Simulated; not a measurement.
# Dielectric function and optical constants of Cu3N

Wanted: where Cu3N starts to absorb, how strongly, and its refractive index. The cell comes from an older database entry, whose edges can differ from later determinations, mostly by under a per cent.

Method: DFT, PBE, plane-wave PAW, default files, scalar-relativistic, independent-particle optical response without local fields.

The database entry behind the starting cell differs from later determinations by our own check (0.1 to 0.3 % short, probably kX units), so it need not match the best structure at ambient conditions.

**1. Starting point**

Symmetry: Pm-3m, No. 221, cubic system. The conventional cell has a = 3.807 Å, b = 3.807 Å, c = 3.807 Å, α = 90.00°, β = 90.00°, γ = 90.00°. Nearest to Cu lie 2 N at 1.90 Å. N has 6 Cu at 1.90 Å nearest. Farther neighbours and most contacts between anions are not listed.

**2. Ground state and bands**

The self-consistent density comes first; it also tells whether there is a gap, which decides the occupations and the need for a Drude term.

This step: DFT, PBE, plane-wave PAW, default files, scalar-relativistic, ground state.

Contents of input.yaml:

```yaml
crystal:
  lattice:
    - [3.807, 0.0, 0.0]
    - [0.0, 3.807, 0.0]
    - [0.0, 0.0, 3.807]
  atoms:
    - { symbol: Cu, position: [0.0, 0.0, 0.5] }
    - { symbol: Cu, position: [0.0, 0.5, 0.0] }
    - { symbol: Cu, position: [0.5, 0.0, 0.0] }
    - { symbol: "N", position: [0.0, 0.0, 0.0] }
kpoints:
  mp_grid: { grid: [6, 6, 6] }
  band_path:
    path:
      - [[0.0, 0.0, 0.0], [0.0, 0.5, 0.0], [0.5, 0.5, 0.0], [0.0, 0.0, 0.0], [0.5, 0.5, 0.5], [0.0, 0.5, 0.0]]
      - [[0.5, 0.5, 0.0], [0.5, 0.5, 0.5]]
    npoints: 10
scf:
  occupations: { method: fermi_dirac, width: 0.05 }
  n_extra_bands: 8
hamiltonian:
  xc: pbe
  pseudopotentials: { kind: paw }
output:
  forces: true
  stress: true
  populations: true
  write_bands: true
  write_density: true
  write_potential: true
  elf: true
  volumetric_format: npy
```

Run with:

```console
dft run input.yaml --threads 4 --pin off --max-ram 8192MiB --backend cpu --events-out ev --progress --plain --runs-dir out
```

Numbers of over 12 decimals in the logs are rounded to 6 here.

What it wrote:

```text
scf.n_extra_bands = 8 over 31 filled bands (N_el = 62.0): the run solves 39 bands
Engine: dft, x86_64-unknown-linux-gnu
Pseudopotentials: kind: paw
Pseudopotential: Cu, paw, valence charge 19, recommended cutoff 420 eV (normal), Cu.paw
Pseudopotential: N, paw, valence charge 5, recommended cutoff 420 eV (normal), N.paw
Functional definition: PBE
  parameter kappa = 0.804
  parameter beta = 0.066725
  exchange = pbe_x(kappa = kappa, mu = beta*pi^2/3)
  correlation = pbe_c(beta = beta)
Crystal: 4 atoms, lattice volume = 55.176 Å³
Basis set: ecut = 420 eV, 1045 PW (Γ), exchange–correlation on 54×54×54 points (8 copies of the dense FFT grid, shifted against one another)
Bands: 39, of which v1, the nominal top of the filled ones, is band 31 counted from 1 (30 counted from 0)
Symmetry: 48 space group operations
Space group: Pm-3m (ITA 221), of the structure as read, at distance tolerance 3.8e-5 Å
k-points: 20 of 216
Non-local potential: Cu, projectors of the file, l = 0: 3, l = 1: 2, l = 2: 3, l = 3: 1
Non-local potential: N, projectors of the file, l = 0: 2, l = 1: 2, l = 2: 1
PAW form: soft (Blöchl's): semilocal exchange-correlation on the pseudo side does not see the compensation charge
PAW one-centre angular grid: Cu, 590 points (default); XC on 64 Gauss nodes
PAW one-centre angular grid: N, 110 points (default); XC on 64 Gauss nodes
Initial density: superposition of atomic densities (neutral atoms: chi_scale 0, normalization atom), corrected by the library's trained network
Initial wavefunctions: pseudopotential atomic-orbital guess
Functional: x = pbe(κ = 0.804, μ = 0.219515), c = pbe(β = 0.066725)
SCF iter   1: F=—  HF=-20258.320756 eV  |F-HF|=—  |Δ(HF+E_count)|=         —  Δρ=3.85e-3  dr2=4.39e-3  ethr=1.77e-3  ⟨swp⟩=5.9  Hψ=2783  notcnv=0  defer=9
preconditioner: auto → Resta (q_TF=auto, 2.782 Å⁻¹)  ε∞=9.7  [insulator: Δε(μ)=0.183 eV  Ē_g=10.431 eV  σ=0.050 eV  W_gap=0.72  n_scr=18 (ndim 8)  ℏωp=30.8 eV  f_vac=0.120  D(μ)=0.17/eV (n_scr^D=0)  ε∞_Penn≈9.7]
SCF iter   2: F=—  HF=-20258.320930 eV  |F-HF|=—  |Δ(HF+E_count)|=   1.74e-4  Δρ=2.14e-3  dr2=9.69e-4  ethr=7.08e-6  ⟨swp⟩=2.0  Hψ=1399  notcnv=0  defer=26
SCF iter   3: F=—  HF=-20258.320652 eV  |F-HF|=—  |Δ(HF+E_count)|=   2.79e-4  Δρ=1.15e-3  dr2=4.18e-4  ethr=1.56e-6  ⟨swp⟩=2.0  Hψ=1280  notcnv=0  defer=26
SCF iter   4: F=—  HF=-20258.320665 eV  |F-HF|=—  |Δ(HF+E_count)|=   1.32e-5  Δρ=3.96e-4  dr2=4.30e-5  ethr=6.74e-7  ⟨swp⟩=2.2  Hψ=949  notcnv=0  defer=26
SCF iter   5: F=—  HF=-20258.320642 eV  |F-HF|=—  |Δ(HF+E_count)|=   2.31e-5  Δρ=1.72e-4  dr2=9.19e-6  ethr=6.93e-8  ⟨swp⟩=2.0  Hψ=1058  notcnv=0  defer=26
SCF iter   6: F=—  HF=-20258.320649 eV  |F-HF|=—  |Δ(HF+E_count)|=   6.65e-6  Δρ=3.40e-5  dr2=6.94e-7  ethr=1.48e-8  ⟨swp⟩=2.0  Hψ=1036  notcnv=0  defer=26
SCF iter   7: F=—  HF=-20258.320649 eV  |F-HF|=—  |Δ(HF+E_count)|=   9.08e-7  Δρ=1.82e-5  dr2=1.99e-7  ethr=1.12e-9  ⟨swp⟩=2.0  Hψ=1033  notcnv=0  defer=26
SCF iter   8: F=-20258.320650 eV  HF=-20258.320650 eV  |F-HF|=1.16e-8  |Δ(HF+E_count)|=   2.39e-7  Δρ=3.36e-6  dr2=1.30e-8  ethr=1.61e-10  ⟨swp⟩=11.7  Hψ=5189  notcnv=0
SCF 1 converged in 8 iterations: F = -20258.320650 eV  dr2 = 1.30e-8
  greatest PAW one-centre occupation: 1.000 electrons in one spin orbital (limit 2), on the Cu atom at site 0 (counted from 0), in its partial waves of l = 0
NSCF: frozen V_eff on 62 k-points
SCF converged after 8 iterations
Free energy (F): -20258.320650 eV
Harris-Foulkes:  -20258.320650 eV  (|F-HF|=1.16e-8)
Internal energy: -20258.318746 eV  (E = F + TS)
E sigma→0 (E₀):  -20258.319698 eV
Entropy (-TS):   -0.001904 eV (-0.476 meV/atom)
Fermi energy:    11.364173 eV
--- Per-component energies (eV) ---
  E_band       = -1384.883988
  E_kinetic    = 1028.163098
  E_local      = -15424.666110  (includes V_loc(G=0)·N_el)
  E_nonlocal   = 1225.881663
  E_hartree    = 6796.108571
  E_xc         = -325.366057
  E_vxc        = -418.567801  (∫ρ·V_xc dr)
  E_paw        = -5123.379235  (= ΣΔE_a)
  E_vpaw       = -1387.905646  (= ΣTr[D̂ρ^β])
  E_aug_tail   = 0.000981  (compensation charges beyond the density's cutoff)
  E_ewald      = -8435.061658
  E_smearing   = -0.001904  (= −TS)
  E_closure    = -0.000000  (closes the sum)
  Σ components = -20258.320650   (vs F -20258.320650, Δ=0.00e0)
--- Forces (eV/Å), atoms counted from 1 ---
  atom   1  Cu     0.00000000     0.00000000     0.00000000
  atom   2  Cu     0.00000000     0.00000000     0.00000000
  atom   3  Cu    -0.00000000    -0.00000000     0.00000000
  atom   4  N     -0.00000000     0.00000000    -0.00000000
  max |Σ_I F_I| component: 8.43e-29 eV/Å
--- Stress (GPa, compression-positive) ---
        2.038270      -0.000000       0.000000
        0.000000       2.038270       0.000000
        0.000000       0.000000       2.038270
  P = ⅓ Tr σ = 2.0383 GPa (20.383 kbar)
--- Band table (eV; the first three rows and the last of 20) ---
  k-point 0: bands = [... 27 lower, 9.4576, 9.4576, 9.4576, 9.5074, 12.2919, 16.5522, 16.5522, 17.8492, ... 4 higher]
  k-point 1: bands = [... 27 lower, 9.4383, 9.4577, 9.5348, 9.5348, 12.5785, 15.5194, 16.7210, 17.9799, ... 4 higher]
  k-point 2: bands = [... 27 lower, 9.2526, 9.4580, 9.7372, 9.7372, 12.8763, 14.7194, 17.2634, 18.2809, ... 4 higher]
  k-point 19: bands = [... 27 lower, 9.4197, 11.2786, 11.2786, 11.2786, 12.0425, 12.0425, 12.0425, 17.4189, ... 4 higher]
--- Löwdin populations: 4 sites ---
  site symbol       q [e]
     0     Cu     18.4948
     1     Cu     18.4948
     2     Cu     18.4948
     3      N      6.1938
  spilling = 0.005190 (of n_electrons = 62.000000)
```

Wall time 1.6 s (4 threads of Intel Xeon Platinum 8488C (Sapphire Rapids), shared host); peak memory 0.43 GiB; 5.3 s of CPU time.

Read-outs, printed or worked out from the files:

| Item | Value |
| --- | --- |
| free energy | -20258.3206 eV |
| Fermi energy | 11.36 eV |
| gap by band count | 0.1666 eV |
| electrons | 62 |
| symmetry operations | 48 |
| pressure | 2.038 GPa |
| volume | 55.18 Å³ |
| gap on the path | 0.1666 eV |
| least direct gap on the path | 0.6979 eV |

There is a gap, 0.17 eV on the path, so no carriers' term is needed. The cell is left with a pressure of 2.0 GPa, as it stands unrelaxed at this level.

Electronic bands along the path, in eV, zero at the Fermi level; v1 is the highest filled band, c1 the lowest empty one:

| point | v4 | v3 | v2 | v1 | c1 | c2 | c3 | c4 |
| --- | --- | --- | --- | --- | --- | --- | --- | --- |
| Γ | -1.91 | -1.91 | -1.91 | -1.86 | 0.93 | 5.19 | 5.19 | 6.49 |
| halfway | -2.01 | -1.91 | -1.74 | -1.74 | 1.42 | 3.64 | 5.58 | 6.76 |
| X | -2.26 | -1.91 | -1.50 | -1.50 | 1.48 | 3.24 | 6.67 | 7.11 |
| halfway | -2.23 | -2.14 | -1.26 | -1.09 | 2.14 | 2.55 | 4.77 | 5.74 |
| M | -2.22 | -1.15 | -1.15 | -0.78 | 0.08 | 3.45 | 4.74 | 4.74 |
| halfway | -2.13 | -2.11 | -1.38 | -1.31 | 2.08 | 3.24 | 4.32 | 6.99 |
| Γ | -1.91 | -1.91 | -1.91 | -1.86 | 0.93 | 5.19 | 5.19 | 6.49 |
| halfway | -2.34 | -1.91 | -0.98 | -0.98 | 2.45 | 3.74 | 3.74 | 4.80 |
| R | -1.94 | -0.09 | -0.09 | -0.09 | 0.68 | 0.68 | 0.68 | 6.05 |
| halfway | -2.04 | -2.01 | -1.32 | -0.49 | 2.36 | 2.75 | 3.26 | 5.77 |
| X | -2.26 | -1.91 | -1.50 | -1.50 | 1.48 | 3.24 | 6.67 | 7.11 |
| jump to M | -2.22 | -1.15 | -1.15 | -0.78 | 0.08 | 3.45 | 4.74 | 4.74 |
| halfway | -2.12 | -1.00 | -1.00 | -0.37 | 0.33 | 2.96 | 2.96 | 5.36 |
| R | -1.94 | -0.09 | -0.09 | -0.09 | 0.68 | 0.68 | 0.68 | 6.05 |

ELF in the ac plane at fractional y = 0.000, with atoms of Cu and N within 0.2 Å of it. It is the smooth field of the valence electrons, not physical close to the nuclei.

Ten even steps from '0' (0.09) to '9' (0.88), each cell a mean:
```
26841268511685
78730123211588
66420011101356
11110011000111
11000111110011
74111100010125
97211100011138
85211100011126
32100111110012
10000011100001
54310011101234
88630122101478
46840257411686
04851389711672
```
Atoms in or near the plane, at fractional coordinates: Cu at (0.00, 0.50), Cu at (0.50, 0.00), N at (0.00, 0.00).

Electrostatic potential energy in the ac plane at fractional y = 0.000, with atoms of Cu and N within 0.2 Å of it. With pseudopotentials it is smooth inside the atoms' cores, unlike the true potential.

Ten even steps from '0' (-44 eV) to '9' (14 eV), each cell a mean:
```
01586100037840
34897421258874
78999765689988
67899998999987
23689999999853
00379999999620
00279999998510
00379999999620
12589999999741
56899999999976
88999877789998
56898532368985
01686200037841
00585100026730
```
Atoms in or near the plane, at fractional coordinates: Cu at (0.00, 0.50), Cu at (0.50, 0.00), N at (0.00, 0.00).

**3. Spectrum**

The spectrum is a sum over vertical transitions between filled and empty bands at the fixed density, so many empty bands are needed.

This step: DFT, PBE, plane-wave PAW, default files, scalar-relativistic, independent-particle optical response without local fields.

input.yaml, the sections that differ from step 2:

```yaml
kpoints:
  mp_grid: { grid: [6, 6, 6] }
scf:
  occupations: { method: gaussian, width: 0.02 }
output:
  optics:
    e_range: [0, 22]
    de: 0.05
    sigma: 0.2
    nscf_kmesh: { grid: [8, 8, 8] }
    bands: { spectra_wanted_up_to: 22 }
# crystal, hamiltonian: as in step 2
```

What it wrote:

```text
[...]
Crystal: 4 atoms, lattice volume = 55.176 Å³
Basis set: ecut = 420 eV, 1045 PW (Γ)
Bands: 38, of which v1, the nominal top of the filled ones, is band 31 counted from 1 (30 counted from 0)
Symmetry: 48 space group operations
[...]
k-points: 20 of 216
[...]
SCF iter   1: F=—  HF=-20258.320202 eV  |F-HF|=—  |Δ(HF+E_count)|=         —  Δρ=4.01e-3  dr2=4.92e-3  ethr=1.77e-3  ⟨swp⟩=5.5  Hψ=2647  notcnv=0
[...]
SCF iter  11: F=-20258.320119 eV  HF=-20258.320119 eV  |F-HF|=7.28e-12  |Δ(HF+E_count)|=  1.46e-11  Δρ=8.81e-8  dr2=2.80e-12  ethr=1.00e-12  ⟨swp⟩=5.3  Hψ=2392  notcnv=0
SCF 1 converged in 11 iterations: F = -20258.320119 eV  dr2 = 2.80e-12
[...]
NSCF: frozen V_eff on 35 k-points
output.optics: what the bands over the 67 summed would add to eps1, eps2 and the energy-loss function is held between a lower and an upper bound (7 Lanczos steps). eps1, eps2 and their loss function (loss_summed_bands) are given on every row as the summed bands alone make them. Along an axis, on a row where the two bounds hold the loss function to about 1 % of the greater of itself and 0.5 % of |1/eps|, its cell (loss_completed) is given, with the completed eps1 and eps2 that it is formed of (a cell that is left empty reads nan in the table and null in the record). The two bounds hold it so along every axis on all 441 rows up to 22.000 eV. [rest of the remark cut]
SCF converged after 11 iterations
Free energy (F): -20258.320119 eV
[...]
Internal energy: -20258.320119 eV  (E = F + TS)
E sigma→0 (E₀):  -20258.320119 eV
Fermi energy:    11.364330 eV
[...]
--- Band table (eV; the first three rows and the last of 20) ---
  k-point 0: bands = [... 27 lower, 9.4622, 9.4622, 9.4622, 9.5103, 12.2961, 16.5537, 16.5537, 17.8501, ... 3 higher]
  k-point 1: bands = [... 27 lower, 9.4412, 9.4623, 9.5394, 9.5394, 12.5825, 15.5211, 16.7224, 17.9808, ... 3 higher]
  k-point 2: bands = [... 27 lower, 9.2555, 9.4625, 9.7417, 9.7417, 12.8796, 14.7222, 17.2648, 18.2819, ... 3 higher]
  k-point 19: bands = [... 27 lower, 9.4234, 11.2826, 11.2826, 11.2826, 12.0428, 12.0428, 12.0428, 17.4201, ... 3 higher]
```

The job ended after 20 s (4 threads; peak memory 1.1 GiB).

Read-outs, printed or worked out from the files:

```
electronic dielectric constant ε∞, mean over x, y and z (by symmetry where fewer were run)                                                          : 14.73
absorption onset, first axis (α over 10⁴ cm⁻¹, or the direct gap if that lies higher)                                                               : 0.6945 eV
main peak of Im epsilon, first axis                                                                                                                 : 1.463 eV
centre of weight of the strongest loss peak in the window                                                                                           : 15.69 eV
photocurrent from vertical transitions in a film 500 nm thick on a perfect mirror (two passes), AM1.5G, no front reflection, all carriers collected : 60.03 mA/cm²
least direct gap on the mesh                                                                                                                        : 0.6945 eV
bands summed                                                                                                                                        : 67
spectra valid up to                                                                                                                                 : 34.95 eV
program's estimate of the k-sum error in Im epsilon                                                                                                 : 0.09 %
electrons in the f-sum                                                                                                                              : 19.76
```

The Im ε, any direction has structure finer than the step of the table below, so its rows give means over 0.5 eV, whole bins alone (the curve runs from 0 to 22 eV). Peaks (eV: height): 1.45: 16.5, 3.25: 10.2.

The Im ε, any direction by photon energy; means over each step:

photon energy (eV), Im ε, any direction and a bar:
```
      0.5        0.5 
      1.0        6.6 #############
      1.5       15.1 ##############################
      2.0       10.7 #####################
      2.5        7.9 ###############
      3.0        8.6 #################
      3.5        8.7 #################
      4.0        6.7 #############
      4.5        5.1 #########
      5.0        4.7 #########
      5.5        5.0 #########
      6.0        5.0 #########
      6.5        4.7 #########
      7.0        3.9 #######
      7.5        3.4 ######
      8.0        3.0 #####
      8.5        3.5 ######
      9.0        3.6 ######
      9.5        3.3 ######
     10.0        2.8 #####
     10.5        2.6 ####
     11.0        1.7 ##
     11.5        1.5 ##
     12.0        1.6 ##
     12.5        1.9 ###
     13.0        1.6 ##
     13.5        1.3 ##
     14.0        1.2 #
     14.5        1.1 #
     15.0        1.0 #
     15.5        0.9 #
     16.0        0.6 
     16.5        0.5 
     17.0        0.5 
     17.5        0.6 
     18.0        0.6 
     18.5        0.7 
     19.0        0.7 
     19.5        0.7 
     20.0        0.8 #
     20.5        0.8 #
     21.0        0.9 #
     21.5        0.9 #
```

Table of Re ε, any direction by photon energy:

| photon energy (eV) | Re ε, any direction |
| --- | --- |
| 0 | 14.7 |
| 1 | 19.4 |
| 2 | 4.87 |
| 3 | 5.98 |
| 4 | 1.06 |
| 5 | 2.02 |
| 6 | 1.18 |
| 7 | 0.435 |
| 8 | 0.661 |
| 9 | 0.451 |
| 10 | -0.179 |
| 11 | -0.448 |
| 12 | 0.269 |
| 13 | -0.161 |
| 14 | 0.131 |
| 15 | 0.119 |
| 16 | 0.179 |
| 17 | 0.619 |
| 18 | 0.790 |
| 19 | 0.839 |
| 20 | 0.901 |
| 21 | 0.867 |
| 22 | 0.798 |

(Continued in part 2 of 2.)

[Logs are printed without paths, hosts, clocks, repeated set-up lines and the standing remarks that a program may print on its own settings, such as how far it seeks lower states.]

[Hosts, paths, dates, database ids (printed as entryN), source tags and the programs' standing remarks are cut or masked in the printed files.]
